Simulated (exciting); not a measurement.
# ZrPbO3: the Zr L₃ edge from the Bethe–Salpeter equation

How far do the exchange and direct terms reshape the Zr L₃ edge of ZrPbO3?

Method: X-ray absorption, core-level Bethe-Salpeter equation, exchange and statically screened direct term, Tamm-Dancoff, all-electron LAPW+lo LDA, in exciting sodium.

Report form: the programs' logs are mostly left out.

## (1) The structure

Symmetry: Pm-3m, No. 221, cubic system. The conventional cell has a = 4.209 Å, b = 4.209 Å, c = 4.209 Å, α = 90.00°, β = 90.00°, γ = 90.00°. Nearest to Pb lie 12 O at 2.98 Å. Zr has 6 O at 2.10 Å nearest. Nearest to O lie 2 Zr at 2.10 Å. Farther neighbours and most contacts between anions are not listed.

As a file:

```cif
data_structure
_symmetry_space_group_name_H-M 'P 1'
_symmetry_Int_Tables_number 1
_cell_length_a 4.2089
_cell_length_b 4.2089
_cell_length_c 4.2089
_cell_angle_alpha 90.000
_cell_angle_beta 90.000
_cell_angle_gamma 90.000
_cell_volume 74.56
loop_
_atom_site_label
_atom_site_type_symbol
_atom_site_fract_x
_atom_site_fract_y
_atom_site_fract_z
_atom_site_occupancy
Pb1 Pb 0.50000 0.50000 0.50000 1
Zr2 Zr 0.00000 0.00000 0.00000 1
O3 O 0.00000 0.50000 0.00000 1
O4 O 0.00000 0.00000 0.50000 1
O5 O 0.50000 0.00000 0.00000 1
```

Differences between curves are given as r.m.s. difference over r.m.s. height.

## (2) The self-consistent potential

The species files are the program's own, with muffin-tin radii set in the input.

Input file input.xml:

```
<input>
  <title>ZrPbO3</title>
  <structure speciespath="." autormt="false" epslat="1.0e-5">
    <crystal>
      <basevect>7.9537306454 0.0000000000 0.0000000000</basevect>
      <basevect>0.0000000000 7.9537306454 0.0000000000</basevect>
      <basevect>0.0000000000 0.0000000000 7.9537306454</basevect>
    </crystal>
    <species speciesfile="Pb.xml" rmt="2.300">
      <atom coord="0.5000000000 0.5000000000 0.5000000000"/>
    </species>
    <species speciesfile="Zr.xml" rmt="2.236">
      <atom coord="0.0000000000 0.0000000000 0.0000000000"/>
    </species>
    <species speciesfile="O.xml" rmt="1.621">
      <atom coord="0.0000000000 0.5000000000 0.0000000000"/>
      <atom coord="0.0000000000 0.0000000000 0.5000000000"/>
      <atom coord="0.5000000000 0.0000000000 0.0000000000"/>
    </species>
  </structure>
  <groundstate do="fromscratch" xctype="LDA_PW" ngridk="4 4 4" rgkmax="7" gmaxvr="14" nempty="8" swidth="0.001" maxscl="100" epsengy="1e-5"/>
</input>
```

Launch:

```bash
OMP_NUM_THREADS=1 mpirun -n 2 exciting
```

Wall time 93 s (2 MPI ranks of Arm Neoverse V1, shared host).

The warnings file holds hints only, no warning.

The mesh shows a gap of 2.16 eV. Core levels (Dirac, from the valence top):

```tsv
atom	level	energy (eV)
Zr	2s1/2	-2457.8
Zr	2p1/2	-2250.9
Zr	2p3/2	-2165.2
Zr	3s1/2	-395.9
Zr	3p1/2	-318.8
Zr	3p3/2	-305.1
Zr	3d3/2	-168.8
Zr	3d5/2	-166.3
```

## (3) A richer basis for the empty states

Each species file gets more local orbitals, built from u and its energy derivative at 0.15 Ha and u at 0.9 Ha.

input.xml is that of step 2.

Input file SPECIES.xml, added lines:

```
<lo l="L">  <!-- L = 0, 1, 2, and 3 from Cs on -->
  <wf matchingOrder="0" trialEnergy="0.1500" searchE="false"/>
  <wf matchingOrder="1" trialEnergy="0.1500" searchE="false"/>
  <wf matchingOrder="0" trialEnergy="0.9000" searchE="false"/>
</lo>
```

Launch:

```bash
OMP_NUM_THREADS=1 mpirun -n 2 exciting
```

Elapsed: 1.7 min, on 2 MPI ranks.

Against the first ground state the total energy moves by -7 meV an atom and the gap by 0.00 eV.

## (4) Screening, kernels and BSE for Zr atom 2

The absorber has 6 O at 2.10 Å (octahedral, site symmetry m-3m).

Changes to input.xml since step 3:

```diff
@@ -20,3 +20,19 @@
   </structure>
-  <groundstate do="fromscratch" xctype="LDA_PW" ngridk="4 4 4" rgkmax="7" gmaxvr="14" nempty="8" swidth="0.001" maxscl="100" epsengy="1e-5"/>
+  <groundstate do="skip" xctype="LDA_PW" ngridk="4 4 4" rgkmax="7" gmaxvr="14" nempty="8" swidth="0.001" maxscl="100" epsengy="1e-5"/>
+  <xs xstype="BSE" ngridk="3 3 3" ngridq="3 3 3" vkloff="0.097 0.273 0.493" rgkmax="7" nempty="36" gqmax="3" lmaxapwwf="5" lmaxemat="3" broad="0.02903" tevout="true">
+    <energywindow intv="79.209 80.826" points="439"/>
+    <screening screentype="full" nempty="58"/>
+    <BSE xas="true" xasspecies="2" xasatom="1" xasedge="L3" bsetype="singlet" nstlxas="1 32"/>
+    <qpointset>
+      <qpoint>0 0 0</qpoint>
+    </qpointset>
+    <plan>
+      <doonly task="xsgeneigvec"/>
+      <doonly task="writepmatxs"/>
+      <doonly task="scrgeneigvec"/>
+      <doonly task="scrwritepmat"/>
+      <doonly task="screen"/>
+      <doonly task="scrcoulint"/>
+    </plan>
+  </xs>
 </input>
```

Input file input.xml for the exchange start (cutoff and plan only):

```
  gqmax="2"
  <plan>
    <doonly task="exccoulint"/>
  </plan>
```

Input file input.xml for the last start (plan only):

```
  <plan>
    <doonly task="bse"/>
  </plan>
```

Launch:

```bash
OMP_NUM_THREADS=1 mpirun -n 2 exciting
OMP_NUM_THREADS=1 mpirun -n 2 exciting
OMP_NUM_THREADS=2 exciting
```

Elapsed: 16 min, on 2 MPI ranks.

Wall time by task: xsgeneigvec 20 s, writepmatxs 10 s, scrgeneigvec 16 s, scrwritepmat 5.9 s, screen 71 s, scrcoulint 3.3 min, exccoulint 9.6 min, bse 41 s.

The Zr L₃ spectrum of Zr atom 2 (energy from the Kohn–Sham onset, core level to the lowest empty state found on the meshes used, 2167.38 eV; the ground-state mesh sets it, and the shifted mesh has its lowest transition 0.21 eV above it; Im ε scaled to the maximum of the singlet run; cut below the end of the band set):

```tsv
E (eV)	Im ε
-7.0	0.02
-6.5	0.03
-6.0	0.03
-5.5	0.04
-5.0	0.05
-4.5	0.06
-4.0	0.08
-3.5	0.11
-3.0	0.17
-2.5	0.27
-2.0	0.47
-1.5	0.83
-1.0	0.97
-0.5	0.65
0.0	0.42
0.5	0.35
1.0	0.40
1.5	0.58
2.0	0.80
2.5	0.67
3.0	0.40
3.5	0.24
4.0	0.16
4.5	0.12
5.0	0.10
5.5	0.09
6.0	0.09
6.5	0.08
7.0	0.07
7.5	0.07
8.0	0.06
8.5	0.06
9.0	0.06
9.5	0.05
10.0	0.05
10.5	0.05
11.0	0.06
11.5	0.07
12.0	0.07
12.5	0.08
13.0	0.08
13.5	0.08
14.0	0.08
14.5	0.08
15.0	0.08
15.5	0.07
16.0	0.07
16.5	0.06
17.0	0.06
17.5	0.06
18.0	0.06
18.5	0.05
19.0	0.05
19.5	0.05
20.0	0.05
20.5	0.04
21.0	0.05
```

Maxima (height): -1.2 eV (1.00) and 2.1 eV (0.81).

The Hamiltonian has 3456 rows. The lowest groups of eigenvalues and the brightest ones, on the scale above (the program counts from the shifted mesh's onset, 0.21 eV higher). Core spinors bring spin-forbidden partners, so dark means forbidden by spin or by symmetry, and the shifted mesh splits states that symmetry would keep together:

```tsv
energy (eV)	states within 10 meV	relative strength
-1.159	2	0.88
-1.146	6	1.00
-1.126	4	0.22
-0.189	4	0.0023
0.245	4	0.0031
0.320	4	6.3e-4
1.988	8	0.18
2.089	4	0.41
2.127	8	0.37
2.146	8	0.17
```

## (5) Independent particles

Changes to input.xml since step 4:

```diff
@@ -24,3 +24,3 @@
     <screening screentype="full" nempty="58"/>
-    <BSE xas="true" xasspecies="2" xasatom="1" xasedge="L3" bsetype="singlet" nstlxas="1 32"/>
+    <BSE xas="true" xasspecies="2" xasatom="1" xasedge="L3" bsetype="IP" nstlxas="1 32"/>
     <qpointset>
@@ -29,8 +29,3 @@
     <plan>
-      <doonly task="xsgeneigvec"/>
-      <doonly task="writepmatxs"/>
-      <doonly task="scrgeneigvec"/>
-      <doonly task="scrwritepmat"/>
-      <doonly task="screen"/>
-      <doonly task="scrcoulint"/>
+      <doonly task="bse"/>
     </plan>
```

Launch:

```bash
OMP_NUM_THREADS=2 exciting
```

It took 3 s on 2 threads.

Maxima (height): 3.6 eV (0.59), 5.9 eV (0.41) and 15.7 eV (0.11). Against the singlet run the r.m.s. difference is 92 %. Moving the earlier curve by +4.7 eV leaves 39 %. The highest maximum lies at 3.6 eV (0.59), against -1.2 eV (1.00).

## (6) Exchange alone

Changes to input.xml since step 5:

```diff
@@ -24,3 +24,3 @@
     <screening screentype="full" nempty="58"/>
-    <BSE xas="true" xasspecies="2" xasatom="1" xasedge="L3" bsetype="IP" nstlxas="1 32"/>
+    <BSE xas="true" xasspecies="2" xasatom="1" xasedge="L3" bsetype="RPA" nstlxas="1 32"/>
     <qpointset>
```

Launch:

```bash
OMP_NUM_THREADS=2 exciting
```

Elapsed: 42 s, on 2 threads.

Maxima (height): 3.6 eV (0.59), 5.9 eV (0.41) and 15.7 eV (0.11). The spectrum is that of the independent-particle run within 1 %.

## (7) Direct term alone

Changes to input.xml since step 6:

```diff
@@ -24,3 +24,3 @@
     <screening screentype="full" nempty="58"/>
-    <BSE xas="true" xasspecies="2" xasatom="1" xasedge="L3" bsetype="RPA" nstlxas="1 32"/>
+    <BSE xas="true" xasspecies="2" xasatom="1" xasedge="L3" bsetype="triplet" nstlxas="1 32"/>
     <qpointset>
```

Launch:

```bash
OMP_NUM_THREADS=2 exciting
```

Wall time 42 s (2 threads).

Maxima (height): -1.2 eV (1.00) and 2.1 eV (0.81). The spectrum is that of the singlet run within 1 %.

## (8) Ground state with other settings

In this try the input is made faulty on purpose, to show what that does.

Input file input.xml:

```
<input>
  <title>ZrPbO3</title>
  <structure speciespath="." autormt="false" epslat="1.0e-5">
    <crystal>
      <basevect>7.9537306454 0.0000000000 0.0000000000</basevect>
      <basevect>0.0000000000 7.9537306454 0.0000000000</basevect>
      <basevect>0.0000000000 0.0000000000 7.9537306454</basevect>
    </crystal>
    <species speciesfile="Pb.xml" rmt="2.300">
      <atom coord="0.5000000000 0.5000000000 0.5000000000"/>
    </species>
    <species speciesfile="Zr.xml" rmt="2.236">
      <atom coord="0.0000000000 0.0000000000 0.0000000000"/>
    </species>
    <species speciesfile="O.xml" rmt="1.621">
      <atom coord="0.0000000000 0.5000000000 0.0000000000"/>
      <atom coord="0.0000000000 0.0000000000 0.5000000000"/>
      <atom coord="0.5000000000 0.0000000000 0.0000000000"/>
    </species>
  </structure>
  <groundstate do="fromscratch" xctype="LDA_PW" ngridk="4 4 4" rgkmax="4.5" gmaxvr="14" nempty="8" swidth="0.001" maxscl="100" epsengy="1e-5"/>
</input>
```

SPECIES.xml, added lines is that of step 3.

Launch:

```bash
OMP_NUM_THREADS=1 mpirun -n 2 exciting
```

Elapsed: 40 s, on 2 MPI ranks.

Against the second ground state the total energy moves by 1553 meV an atom and the gap by -0.19 eV.

## (9) Another input

Changes to input.xml since step 8:

```diff
@@ -20,3 +20,19 @@
   </structure>
-  <groundstate do="fromscratch" xctype="LDA_PW" ngridk="4 4 4" rgkmax="4.5" gmaxvr="14" nempty="8" swidth="0.001" maxscl="100" epsengy="1e-5"/>
+  <groundstate do="skip" xctype="LDA_PW" ngridk="4 4 4" rgkmax="4.5" gmaxvr="14" nempty="8" swidth="0.001" maxscl="100" epsengy="1e-5"/>
+  <xs xstype="BSE" ngridk="3 3 3" ngridq="3 3 3" vkloff="0.097 0.273 0.493" rgkmax="4.5" nempty="36" gqmax="3" lmaxapwwf="5" lmaxemat="3" broad="0.02903" tevout="true">
+    <energywindow intv="79.215 80.832" points="439"/>
+    <screening screentype="full" nempty="58"/>
+    <BSE xas="true" xasspecies="2" xasatom="1" xasedge="L3" bsetype="singlet" nstlxas="1 32"/>
+    <qpointset>
+      <qpoint>0 0 0</qpoint>
+    </qpointset>
+    <plan>
+      <doonly task="xsgeneigvec"/>
+      <doonly task="writepmatxs"/>
+      <doonly task="scrgeneigvec"/>
+      <doonly task="scrwritepmat"/>
+      <doonly task="screen"/>
+      <doonly task="scrcoulint"/>
+    </plan>
+  </xs>
 </input>
```

Input file input.xml for the exchange start (cutoff and plan only):

```
  gqmax="2"
  <plan>
    <doonly task="exccoulint"/>
  </plan>
```

Input file input.xml for the last start (plan only):

```
  <plan>
    <doonly task="bse"/>
  </plan>
```

Launch:

```bash
OMP_NUM_THREADS=1 mpirun -n 2 exciting
OMP_NUM_THREADS=1 mpirun -n 2 exciting
OMP_NUM_THREADS=2 exciting
```

Elapsed: 14 min, on 2 MPI ranks.

The input has a fault: the basis cutoff rgkmax is far too low. The spectrum differs from the singlet run by 17 % r.m.s. Moving the earlier curve by +0.2 eV leaves 4 %. The highest maximum lies at -0.9 eV (0.99), against -1.2 eV (1.00). The first bright state moves from -1.16 to -0.90 eV. The lowest bare transition of this run lies at 0.39 eV, against 0.21. A small basis shifts bands and core levels against each other.

```tsv
E (eV)	first run	this run
-7.0	0.02	0.02
-6.0	0.03	0.03
-5.0	0.05	0.04
-4.0	0.08	0.07
-3.0	0.17	0.14
-2.0	0.47	0.35
-1.0	0.97	0.97
0.0	0.42	0.51
1.0	0.40	0.38
2.0	0.80	0.74
3.0	0.40	0.48
4.0	0.16	0.19
5.0	0.10	0.10
6.0	0.09	0.09
7.0	0.07	0.07
8.0	0.06	0.06
9.0	0.06	0.06
10.0	0.05	0.05
11.0	0.06	0.06
12.0	0.07	0.07
13.0	0.08	0.08
14.0	0.08	0.08
15.0	0.08	0.08
16.0	0.07	0.07
17.0	0.06	0.07
18.0	0.06	0.06
19.0	0.05	0.05
20.0	0.05	0.05
21.0	0.05	0.04
```

## (10) From independent particles to the full kernel

```tsv
level	curve passes 0.15 (eV)	highest maximum (eV)	its height
IP	0.9	3.6	0.59
RPA	0.9	3.6	0.59
direct only	-3.1	-1.2	1.00
singlet	-3.1	-1.2	1.00
```

```tsv
E (eV)	IP	RPA	direct only	singlet
-7.0	0.01	0.01	0.02	0.02
-6.0	0.01	0.01	0.03	0.03
-5.0	0.01	0.01	0.05	0.05
-4.0	0.02	0.02	0.08	0.08
-3.0	0.02	0.02	0.17	0.17
-2.0	0.03	0.03	0.47	0.47
-1.0	0.04	0.04	0.97	0.97
0.0	0.07	0.07	0.42	0.42
1.0	0.17	0.17	0.40	0.40
2.0	0.36	0.36	0.80	0.80
3.0	0.50	0.50	0.40	0.40
4.0	0.57	0.57	0.16	0.16
5.0	0.40	0.40	0.10	0.10
6.0	0.41	0.41	0.09	0.09
7.0	0.38	0.38	0.07	0.07
8.0	0.33	0.33	0.06	0.06
9.0	0.29	0.29	0.06	0.06
10.0	0.19	0.19	0.05	0.05
11.0	0.12	0.12	0.06	0.06
12.0	0.10	0.10	0.07	0.07
13.0	0.10	0.10	0.08	0.08
14.0	0.11	0.11	0.08	0.08
15.0	0.11	0.11	0.08	0.08
16.0	0.11	0.11	0.07	0.07
17.0	0.10	0.10	0.06	0.06
18.0	0.10	0.10	0.06	0.06
19.0	0.09	0.09	0.05	0.05
20.0	0.08	0.08	0.05	0.05
21.0	0.07	0.07	0.04	0.05
```

## (11) Outcome

```yaml
absorber_and_edge: Zr L₃, atom 2
surroundings: 6 O at 2.10 Å (octahedral, site symmetry m-3m)
first_bright_state: -1.16 eV from the Kohn–Sham onset, on this mesh
highest_maximum: -1.2 eV
cost_of_the_bse_run: 16 min on 2 MPI ranks of Arm Neoverse V1, shared host; the last task ran on as many threads
```

What this shows: Is a core exciton bound? Yes on this mesh: the first bright state (over 5 % of the brightest) lies at -1.16 eV from the Kohn–Sham onset and at -1.37 eV from the lowest bare transition of its own mesh. Exchange alone changes the independent-particle spectrum by 0.1 % r.m.s. Leaving exchange out of the full kernel changes the spectrum by 0.2 % r.m.s. With 27 k points the binding energies are rough, and fine structure above the first lines is partly noise of the mesh. Exchange and the short-range direct term aren't converged in the kernel cutoff. The zero comes from the unshifted 4×4×4 ground-state mesh; it is exact only where the band minimum lies on that mesh. The conduction states carry no spin here, so the exchange coupling to the spinor core hole is only partly held. This core level is treated alone, with no coupling to its spin–orbit partner. The Kohn–Sham onset, 2167 eV, is no photon energy (tabulated edge of the element: 2223 eV): the scale needs a rigid shift. No quasiparticle correction widens the gap or stretches the bands. Vibrations and energy-dependent lifetimes are left out. The structure is a Materials Project entry, computed there, and may be a hypothetical form.

[Logs are printed without paths, hosts, clocks, repeated set-up lines and the standing remarks that a program may print on its own settings, such as how far it seeks lower states.]

[Hosts, paths, dates, database ids (printed as entryN), source tags and the programs' standing remarks are cut or masked in the printed files.]
